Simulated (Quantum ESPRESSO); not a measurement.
# Collinear magnetic orders of SrMn2P2 with Quantum ESPRESSO, part 2 of 2

Does SrMn2P2 prefer parallel or opposed moments, or none?

Quantum ESPRESSO 7.5; PBE; plane waves with GBRV 1.5 PBE potentials, no spin-orbit coupling.

So far, absolute magnetization (μB): step 2 (run 1 (ferro ++)) 4.75.

## Step 4: Run 3, typed as antiferro q=(0,0,1/2) +−+−

The cell is doubled to 10 atoms to hold this order.

Contents of pw.in:

```
&CONTROL
  calculation = 'scf'
  prefix = 'pwscf'
  outdir = './tmp'
  pseudo_dir = './pseudo'
  disk_io = 'nowf'
/
&SYSTEM
  ibrav = 0
  celldm(1) = 8
  nat = 10
  ntyp = 4
  ecutwfc = 40
  ecutrho = 280
  nbnd = 64
  occupations = 'smearing'
  smearing = 'fd'
  degauss = 0.0110248
  nspin = 2
  starting_magnetization(1) = 0
  starting_magnetization(2) = 0.2333
  starting_magnetization(3) = -0.2333
  starting_magnetization(4) = 0
/
&ELECTRONS
  conv_thr = 2d-08
  electron_maxstep = 150
  mixing_beta = 0.3
/
ATOMIC_SPECIES
Sr     87.6200 sr_pbe_v1.uspp.F.UPF
Mn1    54.9380 mn_pbe_v1.5.uspp.F.UPF
Mn2    54.9380 mn_pbe_v1.5.uspp.F.UPF
P      30.9738 p_pbe_v1.5.uspp.F.UPF
CELL_PARAMETERS alat
   0.9098384949881    0.0000000000000    0.0000000000000
  -0.4549192474941    0.7879432500050    0.0000000000000
   0.0000000000000    0.0000000000000    3.3664275658434
ATOMIC_POSITIONS crystal
Sr      0.0000000000    0.0000000000    0.0000000000
Sr      0.0000000000    0.0000000000    0.5000000000
Mn1     0.6666666700    0.3333333300    0.1938870000
Mn2     0.6666666700    0.3333333300    0.6938870000
Mn1     0.3333333300    0.6666666700    0.3061130000
Mn2     0.3333333300    0.6666666700    0.8061130000
P       0.6666666700    0.3333333300    0.3529705000
P       0.6666666700    0.3333333300    0.8529705000
P       0.3333333300    0.6666666700    0.1470295000
P       0.3333333300    0.6666666700    0.6470295000
K_POINTS automatic
14 14 3 0 0 0
```

Started as:

```sh
> OMP_NUM_THREADS=1 mpirun -n 8 pw.x -nk 8 -in pw.in > pw.out
```

The log of the run:

```text
     [... lines left out ...]
Program PWSCF v.7.5 starts
     [... lines left out ...]
     number of atoms/cell      =           10
     [... lines left out ...]
     number of electrons       =       100.00
     number of Kohn-Sham states=           64
     kinetic-energy cutoff     =      40.0000  Ry
     charge density cutoff     =     280.0000  Ry
     scf convergence threshold =      2.0E-08
     [... lines left out ...]
     12 Sym. Ops., with inversion, found ( 6 have fractional translation)
     [... lines left out ...]
     number of k points=    64  Fermi-Dirac smearing, width (Ry)=  0.0110
     [... lines left out ...]
     iteration # 18     ecut=    40.00 Ry     beta= 0.30
     [... lines left out ...]
     Magnetic moment per site  (integrated on atomic sphere of radius R)
     atom   1 (R=0.298)  charge=  8.0873  magn= -0.0000
     atom   2 (R=0.298)  charge=  8.0873  magn= -0.0000
     atom   3 (R=0.221)  charge= 12.8272  magn=  2.0253
     atom   4 (R=0.221)  charge= 12.8271  magn= -2.0255
     atom   5 (R=0.221)  charge= 12.8272  magn=  2.0253
     atom   6 (R=0.221)  charge= 12.8271  magn= -2.0255
     atom   7 (R=0.221)  charge=  2.6694  magn= -0.0848
     atom   8 (R=0.221)  charge=  2.6694  magn=  0.0848
     atom   9 (R=0.221)  charge=  2.6694  magn= -0.0848
     atom  10 (R=0.221)  charge=  2.6694  magn=  0.0848
     [... lines left out ...]
     the Fermi energy is    10.9401 ev
!    total energy              =   -1047.68726135 Ry
     estimated scf accuracy    <       0.00000001 Ry
     smearing contrib. (-TS)   =      -0.03968496 Ry
     [... lines left out ...]
     total magnetization       =    -0.00 Bohr mag/cell
     absolute magnetization    =     9.69 Bohr mag/cell
     convergence has been achieved in  18 iterations
```

Elapsed: 5.3 min, on 8 MPI ranks of Intel Xeon at 2.70GHz, shared host; peak memory 2.1 GiB; 42 min of CPU time.

Spin moment in the atom's sphere by atom:

```csv
atom,spin moment in the atom's sphere (μB)
Sr1,0.00
Sr2,0.00
Mn3,2.03
Mn4,-2.03
Mn5,2.03
Mn6,-2.03
P7,-0.08
P8,0.08
P9,-0.08
P10,0.08
```

Read from the output:

```yaml
smearing_term_ts: 0.5399 eV
magnetization: 0 μB
absolute_magnetization: 9.685 μB
final_state: antiferromagnetic
```

## Step 5: Run 4 (antiferro +−)

Contents of pw.in:

```
&CONTROL
  calculation = 'scf'
  prefix = 'pwscf'
  outdir = './tmp'
  pseudo_dir = './pseudo'
  disk_io = 'nowf'
/
&SYSTEM
  ibrav = 0
  celldm(1) = 8
  nat = 5
  ntyp = 4
  ecutwfc = 40
  ecutrho = 280
  nbnd = 34
  occupations = 'smearing'
  smearing = 'fd'
  degauss = 0.0110248
  nspin = 2
  starting_magnetization(1) = 0
  starting_magnetization(2) = 0.2333
  starting_magnetization(3) = -0.2333
  starting_magnetization(4) = 0
/
&ELECTRONS
  conv_thr = 1d-08
  electron_maxstep = 150
  mixing_beta = 0.3
/
ATOMIC_SPECIES
Sr     87.6200 sr_pbe_v1.uspp.F.UPF
Mn1    54.9380 mn_pbe_v1.5.uspp.F.UPF
Mn2    54.9380 mn_pbe_v1.5.uspp.F.UPF
P      30.9738 p_pbe_v1.5.uspp.F.UPF
CELL_PARAMETERS alat
   0.9098384949881    0.0000000000000    0.0000000000000
  -0.4549192474941    0.7879432500050    0.0000000000000
   0.0000000000000    0.0000000000000    1.6832137829217
ATOMIC_POSITIONS crystal
Sr      0.0000000000    0.0000000000    0.0000000000
Mn1     0.6666666700    0.3333333300    0.3877740000
Mn2     0.3333333300    0.6666666700    0.6122260000
P       0.6666666700    0.3333333300    0.7059410000
P       0.3333333300    0.6666666700    0.2940590000
K_POINTS automatic
14 14 6 0 0 0
```

The log of the run:

```text
     [... lines left out ...]
Program PWSCF v.7.5 starts
     [... lines left out ...]
     number of atoms/cell      =            5
     [... lines left out ...]
     number of electrons       =        50.00
     number of Kohn-Sham states=           34
     kinetic-energy cutoff     =      40.0000  Ry
     charge density cutoff     =     280.0000  Ry
     scf convergence threshold =      1.0E-08
     [... lines left out ...]
      6 Sym. Ops. (no inversion) found
     [... lines left out ...]
     number of k points=   128  Fermi-Dirac smearing, width (Ry)=  0.0110
     [... lines left out ...]
     iteration # 16     ecut=    40.00 Ry     beta= 0.30
     [... lines left out ...]
     Magnetic moment per site  (integrated on atomic sphere of radius R)
     atom   1 (R=0.298)  charge=  8.0837  magn= -0.0000
     atom   2 (R=0.221)  charge= 12.8202  magn=  2.5286
     atom   3 (R=0.221)  charge= 12.8202  magn= -2.5286
     atom   4 (R=0.221)  charge=  2.6894  magn=  0.0295
     atom   5 (R=0.221)  charge=  2.6894  magn= -0.0295
     [... lines left out ...]
     the Fermi energy is    11.0498 ev
!    total energy              =    -523.85231354 Ry
     estimated scf accuracy    <          6.1E-09 Ry
     smearing contrib. (-TS)   =      -0.01789538 Ry
     [... lines left out ...]
     total magnetization       =    -0.00 Bohr mag/cell
     absolute magnetization    =     6.01 Bohr mag/cell
     convergence has been achieved in  16 iterations
```

Run time: 2.3 min. Hardware: 8 MPI ranks; peak memory 1.2 GiB; 18 min of CPU time.

This step gave:

```
smearing term TS       : 0.2435 eV
magnetization          : 0 μB
absolute magnetization : 6.015 μB
final state            : antiferromagnetic
largest moment         : 2.529 μB
```

## Step 6: Run 5, typed as no spin polarisation

Contents of pw.in:

```
&CONTROL
  calculation = 'scf'
  prefix = 'pwscf'
  outdir = './tmp'
  pseudo_dir = './pseudo'
  disk_io = 'nowf'
/
&SYSTEM
  ibrav = 0
  celldm(1) = 8
  nat = 5
  ntyp = 3
  ecutwfc = 40
  ecutrho = 280
  nbnd = 34
  occupations = 'smearing'
  smearing = 'fd'
  degauss = 0.0110248
/
&ELECTRONS
  conv_thr = 1d-08
  electron_maxstep = 150
  mixing_beta = 0.3
/
ATOMIC_SPECIES
Sr     87.6200 sr_pbe_v1.uspp.F.UPF
Mn     54.9380 mn_pbe_v1.5.uspp.F.UPF
P      30.9738 p_pbe_v1.5.uspp.F.UPF
CELL_PARAMETERS alat
   0.9098384949881    0.0000000000000    0.0000000000000
  -0.4549192474941    0.7879432500050    0.0000000000000
   0.0000000000000    0.0000000000000    1.6832137829217
ATOMIC_POSITIONS crystal
Sr      0.0000000000    0.0000000000    0.0000000000
Mn      0.6666666700    0.3333333300    0.3877740000
Mn      0.3333333300    0.6666666700    0.6122260000
P       0.6666666700    0.3333333300    0.7059410000
P       0.3333333300    0.6666666700    0.2940590000
K_POINTS automatic
14 14 6 0 0 0
```

The log of the run:

```text
     [... lines left out ...]
Program PWSCF v.7.5 starts
     [... lines left out ...]
     number of atoms/cell      =            5
     [... lines left out ...]
     number of electrons       =        50.00
     number of Kohn-Sham states=           34
     kinetic-energy cutoff     =      40.0000  Ry
     charge density cutoff     =     280.0000  Ry
     scf convergence threshold =      1.0E-08
     [... lines left out ...]
     12 Sym. Ops., with inversion, found
     [... lines left out ...]
     number of k points=   128  Fermi-Dirac smearing, width (Ry)=  0.0110
     [... lines left out ...]
     iteration # 14     ecut=    40.00 Ry     beta= 0.30
     [... lines left out ...]
     the Fermi energy is    10.8455 ev
!    total energy              =    -523.81403720 Ry
     estimated scf accuracy    <          4.6E-10 Ry
     smearing contrib. (-TS)   =      -0.03588638 Ry
     [... lines left out ...]
     convergence has been achieved in  14 iterations
```

It took 54 s on 8 MPI ranks; peak memory 0.93 GiB.

Numbers from this step:

```yaml
smearing_term_ts: 0.4883 eV
final_state: non-magnetic (no spin polarisation)
```

## Step 7: The states side by side

An order is kept where moments of 0.15 μB or more survive with the typed signs; meshes match where a doubled cell samples the same k points as the first cell.

Orders:

```csv
start,final state,typed order kept,energy over the lowest (meV a seeded atom),largest site moment (μB),net moment (μB a cell of the first run),mesh matched,CPU time (s)
ferro ++,ferromagnetic,yes,66.75,2,4.187,yes,980.9
"antiferro q=(0,1/2,0) +--+",antiferromagnetic,yes,63.53,2.283,7.18e-4,yes,7826
"antiferro q=(0,0,1/2) +-+-",antiferromagnetic,yes,59.07,2.025,0,yes,2540
antiferro +-,antiferromagnetic,yes,0,2.529,0,yes,1086
no spin polarisation,non-magnetic,-,260.4,0,0,yes,423.6
```

## Step 8: Summary of results

```yaml
lowest_state_found: antiferromagnetic (from antiferro +-)
largest_site_moment: 2.53 μB
next_state_with_moments: antiferromagnetic, 59.1 meV a seeded atom higher
state_without_moments: 260 meV a seeded atom higher
```

What this shows: The smearing terms TS of the orders run from 122 to 158 meV a seeded atom, so the differences would change at a smaller width: an order with a larger TS is lowered more by the smearing. This is the lowest of 5 collinear or spinless starts, no proof of the ground state. Energies are free energies at an electronic temperature of 1740 K, which lowers moments and differences where the moments are itinerant.

[Logs and program files are shortened in this print: banners, set-up blocks, solver, clock and traceback lines can be left out without a mark of their own.]

[Logs are printed without paths, hosts, clocks, repeated set-up lines and the standing remarks that a program may print on its own settings, such as how far it seeks lower states.]

[Hosts, paths, dates, database ids (printed as entryN), source tags and the programs' standing remarks are cut or masked in the printed files.]

[Where a cell is said to come from a database of computed structures, the database is the Materials Project.]
